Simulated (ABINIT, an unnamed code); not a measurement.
Planning a run of ABINIT 10.8.3.22 (patched build) on Ca2Pb (Fm-3m). The input:

```
acell 3*1.0 Angstrom
rprim 
  0.000000000000 3.801573480000 3.801573480000
  3.801573480000 0.000000000000 3.801573480000
  3.801573480000 3.801573480000 0.000000000000
ntypat 2
znucl 20 82
natom 3
typat 1 1 2
xred 
  0.750000000000 0.750000000000 0.750000000000
  0.250000000000 0.250000000000 0.250000000000
  0.000000000000 0.000000000000 0.000000000000
pp_dirpath "pseudos"
pseudos "Ca.upf, Pb.upf"
ecut 30
ngkpt 2 2 2
nshiftk 1
shiftk 0 0 0
kptopt 1
chksymbreak 0
istwfk *1
occopt 1
irdwfk 1
optdriver 4
nband 89
gwcalctyp 0
ecutsigx 30
symsigma 1
nkptgw 3
kptgw 
  0.5000000000 0.0000000000 0.0000000000
  0.5000000000 0.5000000000 0.0000000000
  0.0000000000 0.0000000000 0.0000000000
bdgw 
  16 20
  16 19
  15 20
ecuteps 4.2
irdscr 1
ppmodel 1
indata_prefix "in"
outdata_prefix "out"
tmpdata_prefix "tmp"
```

```sh
abinit run.abi > log
```

Q: Estimate wall time and host memory on 1 MPI rank of Arm Neoverse V1, shared host.

It took 27 s; on shared hardware allow 13 s to 54 s. Peak host memory was 0.34 GiB.

[Paths, hosts, dates, memory and timing lines, banners, echoed tables and standing remarks are left out of the program output.]

[Logs are printed without paths, hosts, clocks, repeated set-up lines and the standing remarks that a program may print on its own settings, such as how far it seeks lower states.]

[Runs of the session that timed out or met a known fault of the program may be left out.]

[Hosts, paths, dates, database ids (printed as entryN), source tags and the programs' standing remarks are cut or masked in the printed files.]

[G0W0 gaps are taken among the corrected bands and points alone; a level outside them can change the order at an edge.]

[Where the unnamed code stands beside ABINIT at settings called matched, ABINIT's density can come from a denser mesh and the files from another edition; pairs whose starting gaps differed by over 0.03 eV were left out, so agreement reads better than it is.]
